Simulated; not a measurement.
# Th3N4: band edges against volume

Wanted: the band edges of Th3N4 over a range of volumes.

Method: DFT PBEsol, scalar-relativistic, plane waves, PAW.

## 1. Set-up

The structure is trigonal, space group R-3m (No. 166). Conventional cell: a = 3.875 Å, b = 3.875 Å, c = 27.390 Å, α = 90.00°, β = 90.00°, γ = 120.00°. Th has 6 N at 2.53 Å nearest. Th has 7 N at 2.31 to 2.91 Å nearest. N has 6 Th at 2.53 to 2.91 Å nearest. Nearest to N lie 4 Th at 2.31 to 2.47 Å. Farther neighbours and most contacts between anions are not listed.

Coordinates:

```cif
data_structure
_symmetry_space_group_name_H-M 'P 1'
_symmetry_Int_Tables_number 1
_cell_length_a 9.4001
_cell_length_b 9.4001
_cell_length_c 9.4001
_cell_angle_alpha 23.790
_cell_angle_beta 23.790
_cell_angle_gamma 23.790
_cell_volume 118.73
loop_
_atom_site_label
_atom_site_type_symbol
_atom_site_fract_x
_atom_site_fract_y
_atom_site_fract_z
_atom_site_occupancy
Th1 Th 0.00000 0.00000 0.00000 1
Th2 Th 0.22210 0.22210 0.22210 1
Th3 Th 0.77790 0.77790 0.77790 1
N4 N 0.37660 0.37660 0.37660 1
N5 N 0.62340 0.62340 0.62340 1
N6 N 0.13200 0.13200 0.13200 1
N7 N 0.86800 0.86800 0.86800 1
```

## 2. The cell as tabulated

The cell keeps its given size, so that the results do not carry the functional's error in volume. The ions relax in it.

Input file input.yaml:

```yaml
crystal:
  lattice:
    - [1.9375, 1.118616, 9.13]
    - [-1.9375, 1.118616, 9.13]
    - [0.0, -2.237232, 9.13]
  atoms:
    - { symbol: Th, position: [1.0, 0.0, 0.0] }
    - { symbol: Th, position: [0.2221, 0.2221, 0.2221] }
    - { symbol: Th, position: [0.7779, 0.7779, 0.7779] }
    - { symbol: "N", position: [0.3766, 0.3766, 0.3766] }
    - { symbol: "N", position: [0.6234, 0.6234, 0.6234] }
    - { symbol: "N", position: [0.132, 0.132, 0.132] }
    - { symbol: "N", position: [0.868, 0.868, 0.868] }
kpoints:
  mp_grid: { grid: [9, 9, 9] }
hamiltonian:
  xc: pbesol
scf:
  occupations: { method: gaussian, width: 0.02 }
output:
  forces: true
  stress: true
  eigenvalues: true
  populations: true
relax:
  adjacent_minimum: "off"
  f_tol: 0.001
  max_steps: 60
```

Launch:

```bash
$ dft run input.yaml --threads 4 --pin off --max-ram 9216MiB --backend cpu --events-out ev --progress --plain --runs-dir out
```

Numbers of over 12 decimals in the logs are rounded to 6 here.

The log of the run:

```text
Warning: output.stress: scf.convergence.dr2_threshold = 1e-9 eV (the default of a walk held to its f_tol) is looser than the 7e-10 eV advised for a printed stress (1e-10 eV for each atom of the cell: 7). What an SCF threshold leaves in a stress goes as its square root, and in the free energy as the threshold itself, and one threshold admits the most on a small cell: [figures from the program's tests cut] Every solve  [...]
basis.fft_grid_basis auto: the FFT boxes are laid along the combinations [[1, 0, -1], [0, 1, -1], [0, 0, 1]] of the cell's own vectors, 3.875, 3.875 and 9.400 Å long. The dense box has 27×27×64 points. Along the cell's own vectors, as sized, it would have 64×64×64, 5.62 times as many. Of the 12 symmetry operations that the crystal satisfies within crystal.symmetry.tolerance (time reversal apart; of a slab, those that [...]
Th: projections on atomic orbitals take those of the free atom [Xe 4f14 5d10] 5f0 6s2 6p6 6d2 7s2, of charge +0.00 (hamiltonian.pseudopotentials.projection_atoms); the dataset's partial waves leave at most 9.8e-5 of an orbital's norm unspanned inside its sphere
Engine: dft, x86_64-unknown-linux-gnu
Pseudopotentials: kind: paw
Pseudopotential: Th, paw, valence charge 12, recommended cutoff 420 eV (normal), Th.paw
Pseudopotential: N, paw, valence charge 5, recommended cutoff 420 eV (normal), N.paw
Functional definition: PBEsol
  exchange = pbesol_x
  correlation = pbesol_c
Crystal: 7 atoms, lattice volume = 118.726 Å³
Basis set: ecut = 420 eV, 2335 PW (Γ), FFT grids on a1−a3, a2−a3, a3, exchange–correlation on 54×54×128 points (8 copies of the dense FFT grid, shifted against one another)
Bands: 35, of which v1, the nominal top of the filled ones, is band 28 counted from 1 (27 counted from 0)
Symmetry: 12 space group operations
Space group: R-3m (ITA 166), of the structure as read, at distance tolerance 4.9e-5 Å
k-points: 85 of 729
Non-local potential: Th, projectors of the file, l = 0: 3, l = 1: 2, l = 2: 2, l = 3: 3
Non-local potential: N, projectors of the file, l = 0: 2, l = 1: 2, l = 2: 1
PAW form: soft (Blöchl's): semilocal exchange-correlation on the pseudo side does not see the compensation charge
PAW frozen core: Th, regenerated for the run's functional, and the local potential with it (the file was generated under x = pbe(κ = 0.804, μ = 0.219515), c = pbe(β = 0.066725))
PAW frozen core: N, regenerated for the run's functional, and the local potential with it (the file was generated under x = pbe(κ = 0.804, μ = 0.219515), c = pbe(β = 0.066725))
PAW one-centre angular grid: Th, 590 points (default); XC on 64 Gauss nodes
PAW one-centre angular grid: N, 110 points (default); XC on 64 Gauss nodes
Initial density: superposition of atomic densities (neutral atoms: chi_scale 0, normalization atom), corrected by the library's trained network
Initial wavefunctions: pseudopotential atomic-orbital guess
Functional: x = pbesol(κ = 0.804, μ = 0.123457), c = pbesol(β = 0.046)
SCF iter   1: F=—  HF=-40694.056795 eV  |F-HF|=—  |Δ(HF+E_count)|=         —  Δρ=1.27e-2  dr2=2.09e-1  ethr=1.77e-3  ⟨swp⟩=5.8  Hψ=13753  notcnv=0  defer=3
preconditioner: auto → Resta (q_TF=auto, 2.407 Å⁻¹)  ε∞=5.4  [insulator: Δε(μ)=1.299 eV  Ē_g=11.438 eV  σ=0.020 eV  W_gap=1.00  n_scr=30 (ndim 8)  ℏωp=24.1 eV  f_vac=0.000  D(μ)=0.00/eV (n_scr^D=0)  ε∞_Penn≈5.4]
SCF iter   2: F=—  HF=-40694.021450 eV  |F-HF|=—  |Δ(HF+E_count)|=   3.53e-2  Δρ=4.23e-3  dr2=2.06e-2  ethr=3.74e-4  ⟨swp⟩=3.0  Hψ=5771  notcnv=0  defer=173
SCF iter   3: F=—  HF=-40694.018129 eV  |F-HF|=—  |Δ(HF+E_count)|=   3.32e-3  Δρ=1.52e-3  dr2=1.27e-3  ethr=3.68e-5  ⟨swp⟩=2.7  Hψ=4742  notcnv=0  defer=173
SCF iter   4: F=—  HF=-40694.018706 eV  |F-HF|=—  |Δ(HF+E_count)|=   5.76e-4  Δρ=6.29e-4  dr2=5.56e-4  ethr=2.27e-6  ⟨swp⟩=2.1  Hψ=5004  notcnv=0  defer=173
SCF iter   5: F=—  HF=-40694.018623 eV  |F-HF|=—  |Δ(HF+E_count)|=   8.23e-5  Δρ=1.15e-4  dr2=1.21e-5  ethr=9.93e-7  ⟨swp⟩=2.0  Hψ=3889  notcnv=0  defer=173
SCF iter   6: F=—  HF=-40694.018616 eV  |F-HF|=—  |Δ(HF+E_count)|=   7.05e-6  Δρ=2.55e-5  dr2=1.02e-6  ethr=2.17e-8  ⟨swp⟩=2.3  Hψ=4753  notcnv=0  defer=173
SCF iter   7: F=-40694.018616 eV  HF=-40694.018616 eV  |F-HF|=1.20e-9  |Δ(HF+E_count)|=   7.96e-8  Δρ=5.76e-6  dr2=4.63e-8  ethr=1.79e-10  ⟨swp⟩=13.0  Hψ=14893  notcnv=0
SCF 1 converged in 7 iterations: F = -40694.018616 eV  dr2 = 4.63e-8
  greatest PAW one-centre occupation: 0.980 electrons in one spin orbital (limit 2), on the Th atom at site 2 (counted from 0), in its partial waves of l = 0
relax step   1: F+E_penalty+E_count = -40694.01861629 eV  Δ(F+E_penalty+E_count) = +0.000e0 eV  max|allowed force component| = 1.497e-1 eV/Å  Δτ_max = 0.0000 Å  (7 SCF iters, dr2 threshold 1.00e-7 eV, accepted)
Initial density: handed on by an earlier stage of this run
Initial wavefunctions: those handed on with the density
iter 1 solved again at ethr=3.29e-5 eV; its pass at ethr=3.10e-3 eV (dr2=1.84e-2 eV) is discarded
SCF iter   1: F=—  HF=-40694.023724 eV  |F-HF|=—  |Δ(HF+E_count)|=         —  Δρ=2.72e-3  dr2=1.85e-2  ethr=3.29e-5  ⟨swp⟩=2.8  Hψ=9525  notcnv=0  defer=181
preconditioner: auto → Resta (q_TF=auto, 2.407 Å⁻¹)  ε∞=5.4  [insulator: Δε(μ)=1.407 eV  Ē_g=11.521 eV  σ=0.020 eV  W_gap=1.00  n_scr=30 (ndim 8)  ℏωp=24.1 eV  f_vac=0.000  D(μ)=0.00/eV (n_scr^D=0)  ε∞_Penn≈5.4]
SCF iter   2: F=—  HF=-40694.020338 eV  |F-HF|=—  |Δ(HF+E_count)|=   3.39e-3  Δρ=1.22e-3  dr2=2.35e-3  ethr=3.29e-5  ⟨swp⟩=2.9  Hψ=4282  notcnv=0  defer=181
SCF iter   3: F=—  HF=-40694.019798 eV  |F-HF|=—  |Δ(HF+E_count)|=   5.40e-4  Δρ=5.99e-4  dr2=4.74e-4  ethr=4.20e-6  ⟨swp⟩=2.0  Hψ=4464  notcnv=0  defer=181
SCF iter   4: F=—  HF=-40694.019682 eV  |F-HF|=—  |Δ(HF+E_count)|=   1.16e-4  Δρ=1.69e-4  dr2=3.21e-5  ethr=8.47e-7  ⟨swp⟩=2.0  Hψ=4202  notcnv=0  defer=181
SCF iter   5: F=—  HF=-40694.019681 eV  |F-HF|=—  |Δ(HF+E_count)|=   1.62e-6  Δρ=3.85e-5  dr2=2.31e-6  ethr=5.74e-8  ⟨swp⟩=2.4  Hψ=4379  notcnv=0  defer=181
SCF iter   6: F=—  HF=-40694.019681 eV  |F-HF|=—  |Δ(HF+E_count)|=   4.15e-7  Δρ=3.56e-5  dr2=1.76e-6  ethr=2.50e-9  ⟨swp⟩=13.4  Hψ=14644  notcnv=0
SCF iter   7: F=-40694.019681 eV  HF=-40694.019681 eV  |F-HF|=1.83e-9  |Δ(HF+E_count)|=   2.99e-7  Δρ=6.63e-6  dr2=5.05e-8  ethr=2.50e-9  ⟨swp⟩=4.8  Hψ=10190  notcnv=0
SCF 2 converged in 7 iterations: F = -40694.019681 eV  dr2 = 5.05e-8
relax step   2: F+E_penalty+E_count = -40694.01968090 eV  Δ(F+E_penalty+E_count) = -1.065e-3 eV  max|allowed force component| = 1.558e-1 eV/Å  Δτ_max = 0.0284 Å  (7 SCF iters, dr2 threshold 1.40e-6 eV, accepted)
SCF iter   1: F=—  HF=-40694.023290 eV  |F-HF|=—  |Δ(HF+E_count)|=         —  Δρ=1.05e-3  dr2=4.45e-3  ethr=9.58e-5  ⟨swp⟩=3.0  Hψ=6400  notcnv=0  defer=181
preconditioner: auto → Resta (q_TF=auto, 2.407 Å⁻¹)  ε∞=5.4  [insulator: Δε(μ)=1.404 eV  Ē_g=11.511 eV  σ=0.020 eV  W_gap=1.00  n_scr=30 (ndim 8)  ℏωp=24.1 eV  f_vac=0.000  D(μ)=0.00/eV (n_scr^D=0)  ε∞_Penn≈5.4]
SCF iter   2: F=—  HF=-40694.022586 eV  |F-HF|=—  |Δ(HF+E_count)|=   7.04e-4  Δρ=4.40e-4  dr2=4.77e-4  ethr=7.94e-6  ⟨swp⟩=3.0  Hψ=4799  notcnv=0  defer=180
SCF iter   3: F=—  HF=-40694.022499 eV  |F-HF|=—  |Δ(HF+E_count)|=   8.64e-5  Δρ=2.32e-4  dr2=6.54e-5  ethr=8.52e-7  ⟨swp⟩=2.0  Hψ=4089  notcnv=0  defer=180
SCF iter   4: F=—  HF=-40694.022489 eV  |F-HF|=—  |Δ(HF+E_count)|=   1.05e-5  Δρ=8.30e-5  dr2=7.63e-6  ethr=1.17e-7  ⟨swp⟩=2.0  Hψ=4143  notcnv=0  defer=180
SCF iter   5: F=-40694.022488 eV  HF=-40694.022488 eV  |F-HF|=5.05e-7  |Δ(HF+E_count)|=   6.22e-7  Δρ=2.31e-5  dr2=8.08e-7  ethr=2.71e-9  ⟨swp⟩=13.1  Hψ=15556  notcnv=0
SCF 3 converged in 5 iterations: F = -40694.022488 eV  dr2 = 8.08e-7
relax step   3: F+E_penalty+E_count = -40694.02248788 eV  Δ(F+E_penalty+E_count) = -2.807e-3 eV  max|allowed force component| = 4.896e-2 eV/Å  Δτ_max = 0.0208 Å  (5 SCF iters, dr2 threshold 1.52e-6 eV, accepted)
[...]
relax step   4: F+E_penalty+E_count = -40694.02256157 eV  Δ(F+E_penalty+E_count) = -7.369e-5 eV  max|allowed force component| = 7.650e-2 eV/Å  Δτ_max = 0.0044 Å  (6 SCF iters, dr2 threshold 2.37e-7 eV, accepted)
[...]
relax step   5: F+E_penalty+E_count = -40694.02282958 eV  Δ(F+E_penalty+E_count) = -2.680e-4 eV  max|allowed force component| = 5.486e-3 eV/Å  Δτ_max = 0.0026 Å  (4 SCF iters, dr2 threshold 5.78e-7 eV, accepted)
[...]
relax step   6: F+E_penalty+E_count = -40694.02283256 eV  Δ(F+E_penalty+E_count) = -2.980e-6 eV  max|allowed force component| = 1.620e-4 eV/Å  Δτ_max = 0.0005 Å  (5 SCF iters, dr2 threshold 1.88e-9 eV, accepted)
iter 1 solved again at ethr=2.17e-12 eV; its pass at ethr=3.10e-3 eV (dr2=1.21e-9 eV) is discarded
SCF iter   1: F=—  HF=-40694.022855 eV  |F-HF|=—  |Δ(HF+E_count)|=         —  Δρ=1.08e-6  dr2=1.25e-9  ethr=2.17e-12  ⟨swp⟩=2.7  Hψ=10506  notcnv=0
SCF iter   2: F=-40694.022833 eV  HF=-40694.022833 eV  |F-HF|=1.53e-10  |Δ(HF+E_count)|=   2.26e-5  Δρ=5.66e-7  dr2=3.74e-10  ethr=1.79e-12  ⟨swp⟩=3.0  Hψ=12943  notcnv=0
SCF 7 converged in 2 iterations: F = -40694.022833 eV  dr2 = 3.74e-10
relax step   7: F+E_penalty+E_count = -40694.02283256 eV  Δ(F+E_penalty+E_count) = -3.856e-10 eV  max|allowed force component| = 1.482e-4 eV/Å  Δτ_max = 0.0000 Å  (2 SCF iters, accepted)
SCF converged after 2 iterations
Free energy (F): -40694.022833 eV
Harris-Foulkes:  -40694.022833 eV  (|F-HF|=1.53e-10)
Internal energy: -40694.022833 eV  (E = F + TS)
E sigma→0 (E₀):  -40694.022833 eV
Fermi energy:    14.374845 eV
--- Per-component energies (eV) ---
  E_band       = 103.498773
  E_kinetic    = 1198.968181
  E_local      = -1622.259427  (includes V_loc(G=0)·N_el)
  E_nonlocal   = 663.383218
  E_hartree    = 461.266816
  E_xc         = -1399.909202
  E_vxc        = -842.091647  (∫ρ·V_xc dr)
  E_paw        = -36109.562686  (= ΣΔE_a)
  E_vpaw       = -217.035728  (= ΣTr[D̂ρ^β])
  E_aug_tail   = 0.000358  (compensation charges beyond the density's cutoff)
  E_ewald      = -3886.434471
  E_core_change = 0.524381  (= ΣΔE_core)
  E_smearing   = -0.000000  (= −TS)
  E_closure    = 0.000000  (closes the sum)
  Σ components = -40694.022833   (vs F -40694.022833, Δ=0.00e0)
--- Forces (eV/Å), atoms counted from 1 ---
  atom   1  Th     0.00000000    -0.00000000    -0.00000000
  atom   2  Th    -0.00000000    -0.00000000    -0.00014824
  atom   3  Th     0.00000000     0.00000000     0.00014824
  atom   4  N      0.00000000     0.00000000     0.00009673
  atom   5  N     -0.00000000    -0.00000000    -0.00009673
  atom   6  N      0.00000000     0.00000000    -0.00004281
  atom   7  N     -0.00000000    -0.00000000     0.00004281
  max |Σ_I F_I| component: 4.63e-18 eV/Å
--- Stress (GPa, compression-positive) ---
       -4.065413       0.000000       0.000000
        0.000000      -4.065413       0.000000
        0.000000       0.000000      -3.864497
  P = ⅓ Tr σ = -3.9984 GPa (-39.984 kbar)
--- Band table (eV; the first three rows and the last of 85) ---
  k-point 0: bands = [... 24 lower, 11.2933, 12.5853, 12.5853, 13.0724, 15.4019, 15.7731, 16.0375, 16.0375, ... 3 higher]
  k-point 1: bands = [... 24 lower, 11.8944, 12.2827, 12.5907, 12.9621, 15.4988, 15.5911, 16.1735, 16.3716, ... 3 higher]
  k-point 2: bands = [... 24 lower, 12.0960, 12.3084, 12.6590, 12.8461, 15.2726, 15.8201, 16.4754, 16.4871, ... 3 higher]
  k-point 84: bands = [... 24 lower, 11.8530, 12.3579, 12.6157, 12.9512, 15.6285, 15.9633, 16.2460, 16.2818, ... 3 higher]
--- Relaxed structure (7 steps of the walk, 7 accepted, 0 SCFs on fresh bases) ---
  F+E_penalty+E_count = -40694.02283256 eV   max|allowed force component| = 1.482e-4 eV/Å
  atoms:
    - { symbol: Th, position: [1.000000, -1.1102230246251565e-16, 0.0] }
    - { symbol: Th, position: [0.221741, 0.221741, 0.221741] }
    - { symbol: Th, position: [0.778259, 0.778259, 0.778259] }
    - { symbol: N, position: [0.376862, 0.376862, 0.376862] }
    - { symbol: N, position: [0.623138, 0.623138, 0.623138] }
    - { symbol: N, position: [0.132748, 0.132748, 0.132748] }
    - { symbol: N, position: [0.867252, 0.867252, 0.867252] }
--- Löwdin populations: 7 sites ---
  site symbol       q [e]
     0     Th     11.2606
     1     Th     11.2563
     2     Th     11.2563
     3      N      5.6095
     4      N      5.6095
     5      N      5.4376
     6      N      5.4376
  spilling = 0.002366 (of n_electrons = 56.000000)
```

Elapsed: 13 s, on 4 threads of AMD EPYC 9B45 (Zen 5), shared host; peak memory 0.7 GiB.

The steps of the relaxation:

| step | energy less that of the first step (eV) | largest force component (eV/Å) |
| --- | --- | --- |
| 1 | 0.0000 | 0.1497 |
| 2 | -0.0011 | 0.1558 |
| 3 | -0.0039 | 0.0490 |
| 4 | -0.0039 | 0.0765 |
| 5 | -0.0042 | 0.0055 |
| 6 | -0.0042 | 0.0002 |
| 7 | -0.0042 | 0.0001 |

Forces are held to the 12 operations that the run works with; a distortion that breaks them can't arise in this run.

The atoms that moved most (Å):

```csv
atom,dx,dy,dz,length
N7,0.000,0.000,-0.020,0.020
N6,0.000,0.000,0.020,0.020
Th2,0.000,0.000,-0.010,0.010
Th3,0.000,0.000,0.010,0.010
N5,0.000,0.000,-0.007,0.007
N4,0.000,0.000,0.007,0.007
```

This step gave:

* free energy: -40694.0228 eV
* pressure: -3.998 GPa
* energy per atom: -5813.4318 eV
* volume per atom: 16.96 Å³/atom
* VBM k: 0, 0.3333, -0.3333
* CBM k: 0.1111, -0.3333, -0.3333
* gap on the ground-state mesh: 1.408 eV
* direct gap on the ground-state mesh: 1.837 eV

The relaxation ends 0.6 meV an atom lower, with a largest force component of 1.5e-4 eV/Å.

## 3. Curvature at the band edges

The curvature is taken from levels at small steps around each extremum, in 13 directions and at two step lengths.

Input file input.yaml:

```yaml
crystal:
  lattice:
    - [1.9374998731, 1.1186160733, 9.13]
    - [-1.9374998731, 1.1186160733, 9.13]
    - [0.0, -2.2372321466, 9.13]
  atoms:
    - { symbol: Th, position: [1.0, 0.0, 0.0] }
    - { symbol: Th, position: [0.2217405347, 0.2217405347, 0.2217405347] }
    - { symbol: Th, position: [0.7782594653, 0.7782594653, 0.7782594653] }
    - { symbol: "N", position: [0.3768617894, 0.3768617894, 0.3768617894] }
    - { symbol: "N", position: [0.6231382106, 0.6231382106, 0.6231382106] }
    - { symbol: "N", position: [0.1327483349, 0.1327483349, 0.1327483349] }
    - { symbol: "N", position: [0.8672516651, 0.8672516651, 0.8672516651] }
kpoints:
  mp_grid: { grid: [9, 9, 9] }
hamiltonian:
  xc: pbesol
scf:
  occupations: { method: gaussian, width: 0.01 }
  n_extra_bands: 13
output:
  eigenvalues: true
  eigenstates:
    kpoints:
      - [0.0, -0.5, -0.5]
      - [0.002466901, -0.502466901, -0.5]
      - [0.001424266, -0.498575734, -0.502848532]
      - [0.011624677, -0.488375323, -0.488375323]
      - [0.002751471, -0.500737254, -0.502014217]
      - [0.000737254, -0.502751471, -0.497985783]
      - [0.009964251, -0.493524475, -0.491780112]
      - [-0.006475525, -0.509964251, -0.508219888]
      [... 151 more points cut here ...]
checkpoint:
  read: start.run
  write: ck
  compress: false
  write_wavefunctions: false
  write_every: 100000
```

The log of the run:

```text
Warning: checkpoint.read: basis.xc_grid differs: saved 2, current 1 (points along each axis for each point of the dense box; where the key is left out runs that use forces, runs that use the stress, dielectric runs by a finite field, finite-displacement phonons, runs of phonons.displacement_patterns under a GGA or a meta-GGA, phonons by method: dfpt, dielectric runs by the response, runs on support functions, runs on [...]
[...]
Crystal: 7 atoms, lattice volume = 118.726 Å³
Basis set: ecut = 420 eV, 2335 PW (Γ), FFT grids on a1−a3, a2−a3, a3
Bands: 41, of which v1, the nominal top of the filled ones, is band 28 counted from 1 (27 counted from 0)
Symmetry: 12 space group operations
[...]
k-points: 85 of 729
[...]
SCF iter   2: F=-40694.022830 eV  HF=-40694.022830 eV  |F-HF|=4.37e-11  |Δ(HF+E_count)|=   2.59e-7  Δρ=3.24e-7  dr2=1.40e-10  ethr=1.00e-12  ⟨swp⟩=7.8  Hψ=13643  notcnv=0
SCF 1 converged in 2 iterations: F = -40694.022830 eV  dr2 = 1.40e-10
[...]
NSCF: frozen V_eff on 159 k-points
SCF converged after 2 iterations
Free energy (F): -40694.022830 eV
[...]
Internal energy: -40694.022830 eV  (E = F + TS)
E sigma→0 (E₀):  -40694.022830 eV
Fermi energy:    14.374744 eV
[...]
--- Band table (eV; the first three rows and the last of 85) ---
  k-point 0: bands = [... 24 lower, 11.2933, 12.5853, 12.5853, 13.0724, 15.4019, 15.7731, 16.0375, 16.0375, ... 9 higher]
  k-point 1: bands = [... 24 lower, 11.8944, 12.2827, 12.5907, 12.9621, 15.4988, 15.5911, 16.1735, 16.3716, ... 9 higher]
  k-point 2: bands = [... 24 lower, 12.0960, 12.3084, 12.6590, 12.8461, 15.2726, 15.8201, 16.4754, 16.4871, ... 9 higher]
  k-point 84: bands = [... 24 lower, 11.8530, 12.3579, 12.6157, 12.9512, 15.6285, 15.9633, 16.2460, 16.2818, ... 9 higher]
```

Elapsed: 4.3 s, on 4 threads; peak memory 0.7 GiB.

This step gave:

- gap: 1.388 eV
- least direct gap at the extrema: 1.825 eV

Principal masses from central differences at 0.008 and 0.03 1/Å; none where several bands meet, where no mass tensor could be fitted or where the gap at the point is too small for a parabola. Band extrema:

```csv
band,point,k1,k2,k3,valleys in the zone,degeneracy,E - E_VBM (eV),direct gap there (eV),m1 (m_e),m2 (m_e),m3 (m_e),DOS mass of one valley (m_e),conductivity mass (m_e),non-parabolicity (1/eV)
conduction,F,0,-0.5,-0.5,3,1,1.388,2.092,0.499,0.703,4.42,1.16,0.821,-
valence,"(0,-0.66,-0.34)",0,0.3405,-0.3405,6,1,0,1.825,0.613,0.892,15.8,2.05,1.07,-
valence,Γ,0,0,0,1,1,-0.6009,2.329,0.484,1.03,1.04,0.803,0.75,-
```

Cartesian directions of the cell. Directional masses, by row:

```csv
band,point,branch from the edge,offset from the edge (eV),m along 100 (m_e),m along 010 (m_e),m along 001 (m_e),m along 110 (m_e),m along 101 (m_e),m along 011 (m_e),m along 111 (m_e)
conduction,F,1,0,0.96,0.772,0.764,1.06,0.519,0.573,0.538
valence,"(0,-0.66,-0.34)",1,0,0.664,0.801,14.3,0.628,1.41,1.63,0.993
valence,Γ,1,0,1.01,1.01,0.469,1.01,0.67,0.666,0.763
```

The refined gap is 1.388 eV, 19 meV under the value on the ground-state mesh, which misses an extremum. Spin–orbit coupling is left out, and with these heavy atoms it can move the edges and change the masses.

[end of part 1 of 3]

[Launcher and loader lines and one remark on files are left out of these logs.]

[Logs are printed without paths, hosts, clocks, repeated set-up lines and the standing remarks that a program may print on its own settings, such as how far it seeks lower states.]

[Hosts, paths, dates, database ids (printed as entryN), source tags and the programs' standing remarks are cut or masked in the printed files.]
